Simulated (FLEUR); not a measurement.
# Collinear magnetic orders of FeClO with FLEUR, part 2 of 3

A self-consistent run ends on one state, which hangs on the start. Several orders of FeClO are started in FLEUR and their energies compared.

FLEUR MaX-R8.1; PBE with U = 4.5 eV on Fe d; all-electron FLAPW, Dirac cores, scalar-relativistic bands.

So far, largest spin moment in the muffin-tin sphere (μB): step 2 (run 1 (ferro ++)) 4.26.

### 3. Run 2 (antiferro +-)

An opposed order shows whether neighbours prefer unlike signs.

inp.xml reads:

```
<?xml version="1.0" encoding="UTF-8" standalone="no"?>
<fleurInput fleurInputVersion="0.39">
   <comment>
      FeClO
   </comment>
   <calculationSetup>
      <cutoffs Kmax="4.4" Gmax="13.2" GmaxXC="13.2" numbands="0"/>
      <scfLoop itmax="120" minDistance="0.0001" maxIterBroyd="15" imix="Anderson" alpha="0.05" precondParam="0.0" spinf="2.0" sdNocoIR="T"/>
      <coreElectrons ctail="T" frcor="F" kcrel="0" coretail_lmax="0"/>
      <xcFunctional name="pbe" relativisticCorrections="F"/>
      <magnetism jspins="2"/>
      <soc l_soc="F" theta="0.0" phi="0.0" spav="F"/>
      <expertModes spex="0" secvar="F"/>
      <geometryOptimization l_f="F" forcealpha="1.0" forcemix="BFGS" epsdisp="0.00001" epsforce="0.00001"/>
      <ldaU l_linMix="F" mixParam="0.05" spinf="1.0"/>
   </calculationSetup>
   <cell>
      <bzIntegration valenceElectrons="58.0" mode="hist" fermiSmearingEnergy="0.00183747">
         <kPointListSelection listName="default-1"/>
         <xi:include xmlns:xi="http://www.w3.org/2001/XInclude" href="kpts.xml"> </xi:include>
      </bzIntegration>
      <xi:include xmlns:xi="http://www.w3.org/2001/XInclude" href="sym.xml"> </xi:include>
      <bulkLattice scale="1.0">
         <bravaisMatrix>
            <row-1>    6.2398756634292001     0.0000000000000000     0.0000000000000000</row-1>
            <row-2>    0.0000000000000000     7.1431647509879994     0.0000000000000000</row-2>
            <row-3>    0.0000000000000000     0.0000000000000000    14.9609617284581979</row-3>
         </bravaisMatrix>
      </bulkLattice>
   </cell>
   <atomSpecies>
      <species name="Iron (Fe) 4.001" element="Fe" atomicNumber="26">
         <mtSphere radius="2.31" gridPoints="763" logIncrement="0.016"/>
         <atomicCutoffs lmax="8" lnonsphr="6"/>
         <electronConfig flipSpins="F">
            <coreConfig>(1s1/2) (2s1/2) (2p1/2) (2p3/2)</coreConfig>
            <valenceConfig>(3s1/2) (3p1/2) (3p3/2) (4s1/2) (3d3/2) (3d5/2)</valenceConfig>
            <stateOccupation state="(3d3/2)" spinUp="2.0" spinDown="0.4"/>
            <stateOccupation state="(3d5/2)" spinUp="3.0" spinDown="0.6"/>
         </electronConfig>
         <energyParameters s="4" p="4" d="3" f="4"/>
         <ldaU l="2" U="4.5" J="0.0" l_amf="F"/>
         <lo type="SCLO" l="0" n="3" eDeriv="0"/>
         <lo type="SCLO" l="1" n="3" eDeriv="0"/>
      </species>
      <species name="Iron (Fe) -4.001" element="Fe" atomicNumber="26">
         <mtSphere radius="2.31" gridPoints="763" logIncrement="0.016"/>
         <atomicCutoffs lmax="8" lnonsphr="6"/>
         <electronConfig flipSpins="F">
            <coreConfig>(1s1/2) (2s1/2) (2p1/2) (2p3/2)</coreConfig>
            <valenceConfig>(3s1/2) (3p1/2) (3p3/2) (4s1/2) (3d3/2) (3d5/2)</valenceConfig>
            <stateOccupation state="(3d3/2)" spinUp="0.4" spinDown="2.0"/>
            <stateOccupation state="(3d5/2)" spinUp="0.6" spinDown="3.0"/>
         </electronConfig>
         <energyParameters s="4" p="4" d="3" f="4"/>
         <ldaU l="2" U="4.5" J="0.0" l_amf="F"/>
         <lo type="SCLO" l="0" n="3" eDeriv="0"/>
         <lo type="SCLO" l="1" n="3" eDeriv="0"/>
      </species>
      <species name="Chlorine (Cl)" element="Cl" atomicNumber="17">
         <mtSphere radius="2.05" gridPoints="677" logIncrement="0.017"/>
         <atomicCutoffs lmax="8" lnonsphr="6"/>
         <electronConfig flipSpins="F">
            <coreConfig>(1s1/2) (2s1/2) (2p1/2) (2p3/2)</coreConfig>
            <valenceConfig>(3s1/2) (3p1/2) (3p3/2)</valenceConfig>
            <stateOccupation state="(3p1/2)" spinUp="0.833333" spinDown="0.833333"/>
            <stateOccupation state="(3p3/2)" spinUp="1.666667" spinDown="1.666667"/>
         </electronConfig>
         <energyParameters s="3" p="3" d="3" f="4"/>
      </species>
      <species name="Oxygen (O)" element="O" atomicNumber="8">
         <mtSphere radius="1.31" gridPoints="433" logIncrement="0.024"/>
         <atomicCutoffs lmax="6" lnonsphr="4"/>
         <electronConfig flipSpins="F">
            <coreConfig>(1s1/2)</coreConfig>
            <valenceConfig>(2s1/2) (2p1/2) (2p3/2)</valenceConfig>
            <stateOccupation state="(2p1/2)" spinUp="0.666667" spinDown="0.666667"/>
            <stateOccupation state="(2p3/2)" spinUp="1.333333" spinDown="1.333333"/>
         </electronConfig>
         <energyParameters s="2" p="2" d="3" f="4"/>
      </species>
   </atomSpecies>
   <atomGroups>
      <atomGroup species="Iron (Fe) 4.001">
         <relPos label="                   1">1.000/2.000 .0000000000 .1156800000</relPos>
         <force calculate="T" relaxXYZ="TTT"/>
      </atomGroup>
      <atomGroup species="Iron (Fe) -4.001">
         <relPos label="                   2">.0000000000 1.000/2.000 -.1156800000</relPos>
         <force calculate="T" relaxXYZ="TTT"/>
      </atomGroup>
      <atomGroup species="Chlorine (Cl)">
         <relPos label="                   3">.0000000000 .0000000000 .3300300000</relPos>
         <force calculate="T" relaxXYZ="TTT"/>
      </atomGroup>
      <atomGroup species="Chlorine (Cl)">
         <relPos label="                   4">1.000/2.000 1.000/2.000 -.3300300000</relPos>
         <force calculate="T" relaxXYZ="TTT"/>
      </atomGroup>
      <atomGroup species="Oxygen (O)">
         <relPos label="                   5">.0000000000 .0000000000 -.0483200000</relPos>
         <force calculate="T" relaxXYZ="TTT"/>
      </atomGroup>
      <atomGroup species="Oxygen (O)">
         <relPos label="                   6">1.000/2.000 1.000/2.000 .0483200000</relPos>
         <force calculate="T" relaxXYZ="TTT"/>
      </atomGroup>
   </atomGroups>
   <output dos="F" band="F" slice="F">
      <bandDOS minEnergy="-.5*Htr" maxEnergy="0.5*Htr" sigma="0.015" storeEVData="T"/>
      <plotting iplot="0" polar="F">
         <plot TwoD="T" vec1="  1.0  0.0  0.0" vec2="  0.0  1.0  0.0" vec3="  0.0  0.0  1.0" zero="  0.0  0.0  0.0" file="plot"/>
      </plotting>
      <moessbauerParams electricFieldGradient="F" isomerShift="F" coreHyperfine="F" valenceHyperfine="F"/>
   </output>
</fleurInput>
```

crystal.txt reads:

```
FeClO
&input film=F cartesian=F /
3.30200000000  0.00000000000  0.00000000000
0.00000000000  3.78000000000  0.00000000000
0.00000000000  0.00000000000  7.91700000000
1.8897261246
1.0 1.0 1.0

6
26 0.50000000000  0.00000000000  0.11568000000 : 4.001
26 0.00000000000  0.50000000000  0.88432000000 : -4.001
17 0.00000000000  0.00000000000  0.33003000000
17 0.50000000000  0.50000000000  0.66997000000
8 0.00000000000  0.00000000000  0.95168000000
8 0.50000000000  0.50000000000  0.04832000000

&kpt div1=8 div2=6 div3=4 gamma=T /
```

Launch:

```
$ OMP_NUM_THREADS=1 inpgen -f crystal.txt > inpgen.log  # inp.xml is then edited as shown
$ OMP_NUM_THREADS=1 mpirun -n 4 fleur_MPI > fleur.log
```

The log of the run:

```text
[banner, memory and clock lines left out]
Welcome to FLEUR        (www.flapw.de)
      MaX-Release 8.1          (www.max-centre.eu)

 ========== k-point set info ==========
 Selected k-point list: default-1
 k-point list type: mesh
 8 x 6 x 4
 Number of k points: 60

 ------------Calculation Setup---------------------------
 Number of PE/node        :            4
 Number of OMP-threads    :            1
 k-points in parallel     :            4
 pe's per k-point         :            1
 No of k-point loops      :           15
 Eigenvalue solver        :       lapack
 Number of basis functions:         1016
 Approximate size of matrices (H+S) per k-point:         0.031 GB
 no density matrix found ... skipping LDA+U
 Reset of history
 Iteration:     1   Distance:      20.58446008 me/bohr^3
 Iteration:     2   Distance:      18.52897924 me/bohr^3
 Iteration:     3   Distance:      15.50279003 me/bohr^3
 Iteration:     4   Distance:       9.30098812 me/bohr^3
 Iteration:     5   Distance:      10.75321376 me/bohr^3
 Iteration:     6   Distance:       2.70495467 me/bohr^3
 Iteration:     7   Distance:       1.74413287 me/bohr^3
 Iteration:     8   Distance:       1.92299244 me/bohr^3
 Iteration:     9   Distance:       0.81032184 me/bohr^3
 Iteration:    10   Distance:       0.47041936 me/bohr^3
 Iteration:    11   Distance:       0.16897880 me/bohr^3
 Iteration:    12   Distance:       0.18530150 me/bohr^3
 Iteration:    13   Distance:       0.03203517 me/bohr^3
 Iteration:    14   Distance:       0.03128141 me/bohr^3
 Iteration:    15   Distance:       0.01356397 me/bohr^3
 Iteration:    16   Distance:       0.00704910 me/bohr^3
 Iteration:    17   Distance:       0.00596771 me/bohr^3
 Iteration:    18   Distance:       0.00439537 me/bohr^3
 Iteration:    19   Distance:       0.00197859 me/bohr^3
 Iteration:    20   Distance:       0.00105123 me/bohr^3
 Iteration:    21   Distance:       0.00066719 me/bohr^3
 Iteration:    22   Distance:       0.00050049 me/bohr^3
 Iteration:    23   Distance:       0.00010724 me/bohr^3
 Iteration:    24   Distance:       0.00007302 me/bohr^3

 ********************************************************************
 Run finished successfully
 Stop message:
   all done
 ********************************************************************

--- out.xml (last complete iteration) ---
<iteration numberForCurrentRun="   24" overallNumber="   24">
         [... left out ...]
         <bandgap value="1.5093756642" units="eV"/>
         <sumValenceSingleParticleEnergies value="-39.4957450308" units="Htr"/>
         <FermiEnergy value="0.1283745034" units="Htr"/>
         <valenceDensity>
            <mtCharges spin="1">
               <mtCharge atomType="1" total="9.3457658" s="1.1717841" p="3.2082525" d="4.9132724" f="0.0386070"/>
               <mtCharge atomType="2" total="5.1286815" s="1.1473615" p="3.1840549" d="0.7454411" f="0.0374928"/>
               <mtCharge atomType="3" total="2.7107611" s="0.8131385" p="1.8831301" d="0.0122400" f="0.0016922"/>
               <mtCharge atomType="4" total="2.5355369" s="0.8077294" p="1.7162008" d="0.0105029" f="0.0008767"/>
               <mtCharge atomType="5" total="2.0769660" s="0.6483339" p="1.4268287" d="0.0015633" f="0.0002120"/>
               <mtCharge atomType="6" total="2.0851445" s="0.6508848" p="1.4317513" d="0.0021951" f="0.0002673"/>
            </mtCharges>
            <mtCharges spin="2">
               <mtCharge atomType="1" total="5.1286868" s="1.1473629" p="3.1840562" d="0.7454438" f="0.0374927"/>
               <mtCharge atomType="2" total="9.3457672" s="1.1717845" p="3.2082532" d="4.9132728" f="0.0386070"/>
               <mtCharge atomType="3" total="2.5355395" s="0.8077302" p="1.7162026" d="0.0105029" f="0.0008767"/>
               <mtCharge atomType="4" total="2.7107572" s="0.8131379" p="1.8831266" d="0.0122402" f="0.0016922"/>
               <mtCharge atomType="5" total="2.0851377" s="0.6508844" p="1.4317449" d="0.0021951" f="0.0002673"/>
               <mtCharge atomType="6" total="2.0769602" s="0.6483338" p="1.4268230" d="0.0015633" f="0.0002120"/>
            </mtCharges>
            <spinDependentCharge spin="1" total="29.0000000" interstitial="5.1171442" mtSpheres="23.8828558"/>
            <spinDependentCharge spin="2" total="29.0000000" interstitial="5.1171515" mtSpheres="23.8828485"/>
            <totalCharge value="58.0000000000"/>
         </valenceDensity>
         [... left out ...]
         <magneticMomentsInMTSpheres units="muBohr">
            <globalMagMoment atomType="1" vec="0.00000   0.00000   4.21708"/>
            <localMagMoment atomType="1" vec="0.00000   0.00000   4.21708"/>
            <globalMagMoment atomType="2" vec="0.00000   0.00000  -4.21709"/>
            <localMagMoment atomType="2" vec="0.00000   0.00000  -4.21709"/>
            <globalMagMoment atomType="3" vec="0.00000   0.00000   0.17522"/>
            <localMagMoment atomType="3" vec="0.00000   0.00000   0.17522"/>
            <globalMagMoment atomType="4" vec="0.00000   0.00000  -0.17522"/>
            <localMagMoment atomType="4" vec="0.00000   0.00000  -0.17522"/>
            <globalMagMoment atomType="5" vec="0.00000   0.00000  -0.00817"/>
            <localMagMoment atomType="5" vec="0.00000   0.00000  -0.00817"/>
            <globalMagMoment atomType="6" vec="0.00000   0.00000   0.00818"/>
            <localMagMoment atomType="6" vec="0.00000   0.00000   0.00818"/>
         </magneticMomentsInMTSpheres>
         [... left out ...]
         <totalEnergy value="    -3619.0250485969" units="Htr">
            <sumOfEigenvalues value="    -2081.9332742796">
               <coreElectrons value="-2042.4375292488"/>
               <valenceElectrons value="-39.4957450308"/>
            </sumOfEigenvalues>
            <densityCoulombPotentialIntegral value="-5499.6542250756"/>
            <densityEffectivePotentialIntegral value="-5739.8149305795"/>
            <chargeDenXCDenIntegral value="-185.3880146297"/>
            <FockExchangeEnergyValence value="0.0000000000"/>
            <FockExchangeEnergyCore value="0.0000000000"/>
         [... left out ...]
            <dftUCorrection value="-0.8246082310"/>
            <tkbTimesEntropy value="0.0000000000"/>
            <freeEnergy value="-3619.0250485969"/>
            <extrapolationTo0K value="-3619.0250485969"/>
         </totalEnergy>
         [... left out ...]
         <ldaUDensityMatrixConvergence>
            <distance spin="1" distance="0.000004"/>
            <distance spin="2" distance="0.000003"/>
         </ldaUDensityMatrixConvergence>
         <densityConvergence units="me/bohr^3">
            <chargeDensity spin="1" distance="0.0000497172"/>
            <chargeDensity spin="2" distance="0.0000497522"/>
            <overallChargeDensity distance="0.0000730188"/>
            <spinDensity distance="0.0000675457"/>
         </densityConvergence>
      </iteration>
```

Run time: 4.8 min. Hardware: 4 MPI ranks of AMD EPYC 9R45, shared host; peak memory 0.65 GiB.

Spin moment in the muffin-tin sphere by atom:

| atom | spin moment in the muffin-tin sphere (μB) |
| --- | --- |
| Fe1 | 4.22 |
| Fe2 | -4.22 |
| Cl3 | 0.18 |
| Cl4 | -0.18 |
| O5 | -0.01 |
| O6 | 0.01 |

This step gave:

* free energy: -98478.6884 eV
* program's band gap on this mesh (in a metal only a level spacing): 1.509 eV
* magnetization: 0 μB
* final state: antiferromagnetic

It lies 49.1 meV a seeded atom under the first start, and its largest moment is 4.22 μB against 4.26 μB.

### 4. Run 3 (antiferro q=(0,1/2,0) +-+-)

Reversing part of the moments tests the sign of the couplings between them.

The cell is doubled to 12 atoms to hold this order. The mesh is halved along the doubled vector, so that both cells sample the same points. The k list default-1 (kpts.xml, not shown) is a Γ-centred 8×3×4 mesh.

Changes to inp.xml since step 3:

```diff
@@ -17,3 +17,3 @@
    <cell>
-      <bzIntegration valenceElectrons="58.0" mode="hist" fermiSmearingEnergy="0.00183747">
+      <bzIntegration valenceElectrons="116.0" mode="hist" fermiSmearingEnergy="0.00183747">
          <kPointListSelection listName="default-1"/>
@@ -25,3 +25,3 @@
             <row-1>    6.2398756634292001     0.0000000000000000     0.0000000000000000</row-1>
-            <row-2>    0.0000000000000000     7.1431647509879994     0.0000000000000000</row-2>
+            <row-2>    0.0000000000000000    14.2863295019759988     0.0000000000000000</row-2>
             <row-3>    0.0000000000000000     0.0000000000000000    14.9609617284581979</row-3>
@@ -84,3 +84,4 @@
       <atomGroup species="Iron (Fe) 4.001">
-         <relPos label="                   1">1.000/2.000 .0000000000 .1156800000</relPos>
+         <relPos label="                   1">1.000/4.000 -1.000/8.000 .1156800000</relPos>
+         <relPos label="                   3">-1.000/4.000 1.000/8.000 -.1156800000</relPos>
          <force calculate="T" relaxXYZ="TTT"/>
@@ -88,3 +89,4 @@
       <atomGroup species="Iron (Fe) -4.001">
-         <relPos label="                   2">.0000000000 1.000/2.000 -.1156800000</relPos>
+         <relPos label="                   2">1.000/4.000 3.000/8.000 .1156800000</relPos>
+         <relPos label="                   4">-1.000/4.000 -3.000/8.000 -.1156800000</relPos>
          <force calculate="T" relaxXYZ="TTT"/>
@@ -92,3 +94,4 @@
       <atomGroup species="Chlorine (Cl)">
-         <relPos label="                   3">.0000000000 .0000000000 .3300300000</relPos>
+         <relPos label="                   5">-1.000/4.000 -1.000/8.000 .3300300000</relPos>
+         <relPos label="                   7">1.000/4.000 1.000/8.000 -.3300300000</relPos>
          <force calculate="T" relaxXYZ="TTT"/>
@@ -96,3 +99,4 @@
       <atomGroup species="Chlorine (Cl)">
-         <relPos label="                   4">1.000/2.000 1.000/2.000 -.3300300000</relPos>
+         <relPos label="                   6">-1.000/4.000 3.000/8.000 .3300300000</relPos>
+         <relPos label="                   8">1.000/4.000 -3.000/8.000 -.3300300000</relPos>
          <force calculate="T" relaxXYZ="TTT"/>
@@ -100,3 +104,4 @@
       <atomGroup species="Oxygen (O)">
-         <relPos label="                   5">.0000000000 .0000000000 -.0483200000</relPos>
+         <relPos label="                   9">-1.000/4.000 -1.000/8.000 -.0483200000</relPos>
+         <relPos label="                  11">1.000/4.000 1.000/8.000 .0483200000</relPos>
          <force calculate="T" relaxXYZ="TTT"/>
@@ -104,3 +109,4 @@
       <atomGroup species="Oxygen (O)">
-         <relPos label="                   6">1.000/2.000 1.000/2.000 .0483200000</relPos>
+         <relPos label="                  10">-1.000/4.000 3.000/8.000 -.0483200000</relPos>
+         <relPos label="                  12">1.000/4.000 -3.000/8.000 .0483200000</relPos>
          <force calculate="T" relaxXYZ="TTT"/>
```

crystal.txt reads:

```
FeClO
&input film=F cartesian=F /
3.30200000000  0.00000000000  0.00000000000
0.00000000000  7.56000000000  0.00000000000
0.00000000000  0.00000000000  7.91700000000
1.8897261246
1.0 1.0 1.0

12
26 0.50000000000  0.00000000000  0.11568000000 : 4.001
26 0.50000000000  0.50000000000  0.11568000000 : -4.001
26 0.00000000000  0.25000000000  0.88432000000 : 4.001
26 0.00000000000  0.75000000000  0.88432000000 : -4.001
17 0.00000000000  0.00000000000  0.33003000000
17 0.00000000000  0.50000000000  0.33003000000
17 0.50000000000  0.25000000000  0.66997000000
17 0.50000000000  0.75000000000  0.66997000000
8 0.00000000000  0.00000000000  0.95168000000
8 0.00000000000  0.50000000000  0.95168000000
8 0.50000000000  0.25000000000  0.04832000000
8 0.50000000000  0.75000000000  0.04832000000

&kpt div1=8 div2=3 div3=4 gamma=T /
```

The log of the run:

```text
[banner, memory and clock lines left out]
Welcome to FLEUR        (www.flapw.de)
      MaX-Release 8.1          (www.max-centre.eu)

 ========== k-point set info ==========
 Selected k-point list: default-1
 k-point list type: mesh
 0 x 0 x 0
 Number of k points: 36

 [... set-up left out ...]
 no density matrix found ... skipping LDA+U
 Reset of history
 Iteration:     1   Distance:      20.33044041 me/bohr^3
 Iteration:     2   Distance:      18.44707089 me/bohr^3
 Iteration:     3   Distance:      15.41209202 me/bohr^3
 Iteration:     4   Distance:       8.54440161 me/bohr^3
[...]
[... left out ...]
            <freeEnergy value="-7238.0620004836"/>
            <extrapolationTo0K value="-7238.0620004836"/>
         </totalEnergy>
         [... left out ...]
         <ldaUDensityMatrixConvergence>
            <distance spin="1" distance="0.000003"/>
            <distance spin="2" distance="0.000004"/>
         </ldaUDensityMatrixConvergence>
         <densityConvergence units="me/bohr^3">
            <chargeDensity spin="1" distance="0.0000392783"/>
            <chargeDensity spin="2" distance="0.0000383562"/>
            <overallChargeDensity distance="0.0000540120"/>
            <spinDensity distance="0.0000557733"/>
         </densityConvergence>
      </iteration>
```

Elapsed: 7.6 min, on 4 MPI ranks; peak memory 1.1 GiB; 30 min of CPU time.

Spin moment in the muffin-tin sphere by atom:

| atom | spin moment in the muffin-tin sphere (μB) |
| --- | --- |
| Fe1 | 4.18 |
| Fe2 | -4.18 |
| Fe3 | 4.18 |
| Fe4 | -4.18 |
| Cl5 | 0.18 |
| Cl6 | -0.18 |
| Cl7 | 0.18 |
| Cl8 | -0.18 |
| O9 | 0.14 |
| O10 | -0.14 |
| O11 | 0.14 |
| O12 | -0.14 |

Read from the output:

```
free energy                                                       : -196957.7008 eV
program's band gap on this mesh (in a metal only a level spacing) : 2.039 eV
magnetization                                                     : 0 μB
final state                                                       : antiferromagnetic
```

It lies 130 meV a seeded atom under the first start, and its largest moment is 4.18 μB against 4.26 μB.

(Continued in part 3 of 3.)

[Logs and program files are shortened in this print: banners, set-up blocks, solver, clock and traceback lines can be left out without a mark of their own.]

[Logs are printed without paths, hosts, clocks, repeated set-up lines and the standing remarks that a program may print on its own settings, such as how far it seeks lower states.]

[Hosts, paths, dates, database ids (printed as entryN), source tags and the programs' standing remarks are cut or masked in the printed files.]

[Where a cell is said to come from a database of computed structures, the database is the Materials Project.]
